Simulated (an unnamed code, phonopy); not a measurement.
# Grüneisen parameter of the highest zone-centre mode of hexagonal WC, and a test of two volume laws

Tungsten carbide is the hard phase of cemented-carbide tools, where it works under large stresses. How its lattice vibrations respond to a change of volume matters for thermal expansion and for pressure shifts of the spectrum. A reliable law also saves a full phonon calculation at every intermediate volume. Here a power law is fitted to the highest zone-centre mode at five volumes, then set against a law linear in $\omega^2$ at a sixth volume, $1.03\,V_0$, kept out of the fit. The first attempt at the Grüneisen parameter contains an error, which is found and corrected further on.

## From the definition to a straight line

The mode Grüneisen parameter is defined by

$$\gamma=-\frac{d\ln\omega}{d\ln V}.$$

The first approximation is to take $\gamma$ as constant. Integration from $V_0$ to $V$ then gives

$$\int_{\omega_0}^{\omega}d\ln\omega'=-\gamma\int_{V_0}^{V}d\ln V'
\quad\Rightarrow\quad
\omega=\omega_0\left(\frac{V}{V_0}\right)^{-\gamma}.$$

With $X=100\ln(V/V_0)$ and $Y=100\ln(\omega/\omega_0)$, this is a straight line of slope $-\gamma$. An intercept $a$ is allowed, so that the row at $V_0$ is not favoured over the others.

The line $Y=a+bX$ is chosen to minimise $\sum(Y_i-a-bX_i)^2$. Setting the derivative with respect to $a$ to zero gives $a=\bar Y-b\bar X$. With $u_i=X_i-\bar X$ and $w_i=Y_i-\bar Y$, the sum becomes $\sum(w_i-bu_i)^2$, and its derivative with respect to $b$ vanishes when

$$b=\frac{\sum u_iw_i}{\sum u_i^2}=\frac{S_{xy}}{S_{xx}}.$$

## The fit

The frequencies are computed, harmonic values for the static lattice. Cell shape and positions were relaxed at each volume, and $V_0$ is the volume of zero static pressure at the same level of theory.

| quantity | symbol | value | unit | origin |
| --- | --- | --- | --- | --- |
| withheld volume over V₀ | $v^*$ | 1.03 | – | setting of the series |
| frequency at V₀ | $\omega_0$ | 616.28 | cm⁻¹ | computed [1] |
| frequency at 0.97 V₀ (first fitted row) | $\omega_a$ | 646.70 | cm⁻¹ | computed [1] |
| frequency at 1.05 V₀ (last fitted row) | $\omega_b$ | 569.55 | cm⁻¹ | computed [1] |

[1] Computed: unnamed-code runs, post-processed by phonopy 4.10.0, DFT PBEsol, scalar-relativistic, plane waves, PAW; PAW set soft_1.

Fitted rows; u = X less its mean, w = Y less its mean; the sums of the last two columns are S_xx and S_xy (computed: unnamed-code runs, post-processed by phonopy 4.10.0, DFT PBEsol, scalar-relativistic, plane waves, PAW; PAW set soft_1):

| V/V₀ | ω (cm⁻¹) | P (GPa) | X | Y | u | w | u² | u·w |
| --- | --- | --- | --- | --- | --- | --- | --- | --- |
| 0.97 | 646.70 | 13.21 | −3.046 | 4.818 | −3.4082 | 5.4284 | 11.616 | −18.501 |
| 0.985 | 631.24 | 6.34 | −1.511 | 2.398 | −1.8732 | 3.0084 | 3.509 | −5.635 |
| 1 | 616.28 | 0.00 | 0.000 | 0.000 | −0.3622 | 0.6104 | 0.131 | −0.221 |
| 1.015 | 601.77 | −5.87 | 1.489 | −2.383 | 1.1268 | −1.7726 | 1.270 | −1.997 |
| 1.05 | 569.55 | −17.88 | 4.879 | −7.885 | 4.5168 | −7.2746 | 20.401 | −32.858 |
| sum |  |  | 1.811 | −3.052 |  |  | 36.927 | −59.212 |
| mean |  |  | 0.3622 | −0.6104 |  |  |  |  |

The slope and intercept are

$$b=\frac{-59.212}{36.927}=-1.603,$$

$$a=-0.6104-(-1.603)\times0.3622=-0.0298.$$

Residuals of the line, Y less (intercept + slope × X) (arithmetic):

| X | Y | line | residual |
| --- | --- | --- | --- |
| −3.046 | 4.818 | 4.8529 | −0.0349 |
| −1.511 | 2.398 | 2.3923 | 0.0057 |
| 0.000 | 0.000 | −0.0298 | 0.0298 |
| 1.489 | −2.383 | −2.4167 | 0.0337 |
| 4.879 | −7.885 | −7.8508 | −0.0342 |

Squaring the five residuals, adding them, dividing by $5-2=3$ and taking the root gives the scatter $s=0.038$, in per cent of the frequency.

## Grüneisen parameter and pressure coefficient

What the volume changes is the force constant, which is proportional to $\omega^2$. The slope of $\ln\omega^2$ is $2b$, so

$$\gamma=-2b=-2\times(-1.603)=3.206\approx3.21.$$

For the pressure coefficient, the bulk modulus $B_0=-dP/d\ln V$ is taken from the rows on either side of $V_0$:

$$B_0=-\frac{-5.87-6.34}{\ln(1.015/0.985)}=407\ \text{GPa}.$$

The chain rule gives

$$\frac{d\omega}{dP}=\omega_0\,\frac{d\ln\omega}{d\ln V}\,\frac{d\ln V}{dP}
=\omega_0(-\gamma)\left(-\frac1{B_0}\right)=\frac{\gamma\omega_0}{B_0},$$

$$\frac{d\omega}{dP}=\frac{3.206\times616.28}{407}=4.85\ \text{cm}^{-1}/\text{GPa}.$$

## A check against the table

Between $1.015\,V_0$ and $0.985\,V_0$ the pressure rises by 12.21 GPa. At the rate just found, the frequency should rise by about 59 cm⁻¹. In the table it rises from 601.77 to 631.24 cm⁻¹, by about 29 cm⁻¹, half as much.

The fault lies in the step for $\gamma$. The force constant does go as $\omega^2$, but its exponent is $2\gamma$:

$$\omega^2\propto V^{-2\gamma},\qquad \frac{d\ln\omega^2}{d\ln V}=-2\gamma=2b.$$

The factor of two stands on both sides and cancels. The correct values are

$$\gamma=-b=-(-1.603)=1.60,$$

$$\frac{d\omega}{dP}=\frac{1.60\times616.28}{407}=2.42\ \text{cm}^{-1}/\text{GPa},$$

and the second now agrees with the tabulated rise.

## The rival law

Write $v=V/V_0$. Suppose that a short-range force constant $K_s[1-\beta(v-1)]$ falls linearly with volume, while an opposing long-range term $K_l$ stays fixed. For an effective mass $M$,

$$\omega^2=\frac{K_s-K_l-K_s\beta(v-1)}{M},\qquad
\omega_0^2=\frac{K_s-K_l}{M}.$$

At $v=1$ the definition gives $\gamma_0=K_s\beta/[2(K_s-K_l)]$, hence Cochran's form

$$\omega^2=\omega_0^2\left[1-2\gamma_0(v-1)\right],$$

which vanishes at $v=1+1/(2\gamma_0)$. Cochran's balance of forces belongs to ionic crystals. In metallic WC the form serves only as a rival curve.

The two laws differ in curvature. With $x=\ln v$ and $v-1\approx x+x^2/2$, expansion of the logarithm to second order gives

$$\ln\frac{\omega}{\omega_0}\approx-\gamma_0x-\tfrac12\gamma_0(1+2\gamma_0)x^2.$$

Thus $d\gamma/d\ln V=\gamma_0(1+2\gamma_0)$ at $V_0$, about 7 for this mode, where the power law has zero.

## Predictions at 1.03 V₀

For the power law,

$$X^*=100\ln1.03=2.956,$$

$$\omega^*_{\rm pow}=616.28\,\exp\left(\frac{-0.0298-1.603\times2.956}{100}\right)=587.58\ \text{cm}^{-1}.$$

The standard error of this prediction combines the scatter of a single row with the uncertainties of the line's mean and slope:

$$\sigma_{\rm pred}=s\sqrt{1+\frac1n+\frac{(X^*-\bar X)^2}{S_{xx}}}
=0.038\sqrt{1+\frac15+\frac{(2.956-0.3622)^2}{36.927}}=0.045\ \text{per cent}.$$

The soft-mode law is drawn through the first and last fitted rows:

$$c=\frac{569.55^2-646.70^2}{1.05-0.97}=-1.173\times10^{6}\ \text{cm}^{-2},$$

$$\omega^*_{\rm soft}=\sqrt{569.55^2+(-1.173\times10^{6})(1.03-1.05)}=589.79\ \text{cm}^{-1}.$$

It would reach zero at

$$v_c=1.05-\frac{569.55^2}{-1.173\times10^{6}}=1.33.$$

This is a far extrapolation, useful only as a measure of how fast the force constant falls.

| step | symbol | value | unit |
| --- | --- | --- | --- |
| slope, −γ | $-\gamma$ | −1.603 | – |
| intercept | $a$ | −0.0298 | – |
| scatter about the line | $s$ | 0.038 | – |
| Grüneisen parameter of the power law | $\gamma$ | 1.60 | – |
| X at the withheld volume | $X^*$ | 2.956 | – |
| predicted frequency, power law | $\omega^*_{\rm pow}$ | 587.58 | cm⁻¹ |
| standard error of Y at the withheld row, which is the error of ω in per cent | $\sigma_{\rm pred}$ | 0.045 | – |
| slope of ω² in V/V₀ between the first and last fitted rows | $c$ | −1.173×10⁶ | cm⁻² |
| predicted frequency, soft-mode law | $\omega^*_{\rm soft}$ | 589.79 | cm⁻¹ |
| volume over V₀ at which that law would reach zero | $v_c$ | 1.33 | – |
| bulk modulus from the pressures at 0.985 and 1.015 V₀ | $B_0$ | 407 | GPa |
| pressure coefficient at V₀ | $d\omega/dP$ | 2.42 | cm⁻¹/GPa |

| quantity | estimate | reference | unit | estimate less reference |
| --- | --- | --- | --- | --- |
| frequency at 1.03 V₀, power law | 587.58 | 587.71 (a) | cm⁻¹ | −0.13 (−0.0 %) |
| the same, soft-mode law | 589.79 | 587.71 (a) | cm⁻¹ | +2.1 (+0.4 %) |

(a) Full calculation of the withheld volume, by unnamed-code runs, post-processed by phonopy 4.10.0, DFT PBEsol, scalar-relativistic, plane waves, PAW; PAW set soft_1.

## Which law holds better

The power law predicts the withheld volume better. The reference is a full calculation at the same PBEsol level, so the comparison tests the shape of the curve, and by interpolation, which is the easier test. The power law is low by 0.13 cm⁻¹, within its standard error, and agrees with the reference. That error is a guide without a confidence level, because the scatter of computed rows is misfit and rounding.

The soft-mode law is high by 2.1 cm⁻¹. Its straight line in $\omega^2$ joins the ends of a curve that bends upwards, and so passes above it.

The power law had five rows to fit and its rival only two, but this does not decide the matter. Both end rows lie about 0.03 per cent below the fitted line. A power law through those two rows alone would therefore predict about 0.2 cm⁻¹ less and miss by about 0.3 cm⁻¹.

On that equal footing, the computed mode lies roughly one eighth of the way from the power law to the soft-mode law. Since the departure from a line through two fixed ends grows in proportion to the curvature, $d\gamma/d\ln V$ is about 1. The residuals show the same sign: the ends lie below the line and the middle rows above it, so $\gamma$ rises slowly with volume. The constant 1.60 is an average over the fitted range. A power law would fail for a mode approaching an instability, since it never reaches zero frequency.

## What limits the accuracy

For $\gamma$ the most influential input is the last fitted frequency, $\omega_b$, because it lies farthest from the mean volume. Lowering it by 1 per cent, with the other rows fixed, raises $\gamma$ by about 0.12. An error common to all frequencies cancels, so only the part that varies with volume counts; 0.1 per cent of this kind in $\omega_b$ would shift $\gamma$ by about 0.01.

The predicted frequency, by contrast, scales in direct proportion to the common level of the computed frequencies. A doubt of 1 to 2 per cent, a rough size for PBEsol in a stiff carbide, means about 10 cm⁻¹ for a real crystal, more than the gap between the two laws.

Wall times in the study that this comes from, which may hold more runs than are used here (unnamed code, PBEsol, WC, 2 atoms, cutoff 420 eV), all on 1 × NVIDIA GB200 (shared by up to 2 runs) with 18 threads of Arm Neoverse V2, shared host:

| run | k-mesh | q-mesh | runs | wall time |
| --- | --- | --- | --- | --- |
| cell relaxation | 18×18×14 | – | 1 | 5.8 s |
| cell relaxation | 18×18×16 | – | 6 | 4.1 to 7.8 s each |
| DFPT phonons | 18×18×16 | 3×3×4 | 6 | 7.4 to 12 s each |

[Starting structures of one or more of these runs were taken from the Crystallography Open Database.]
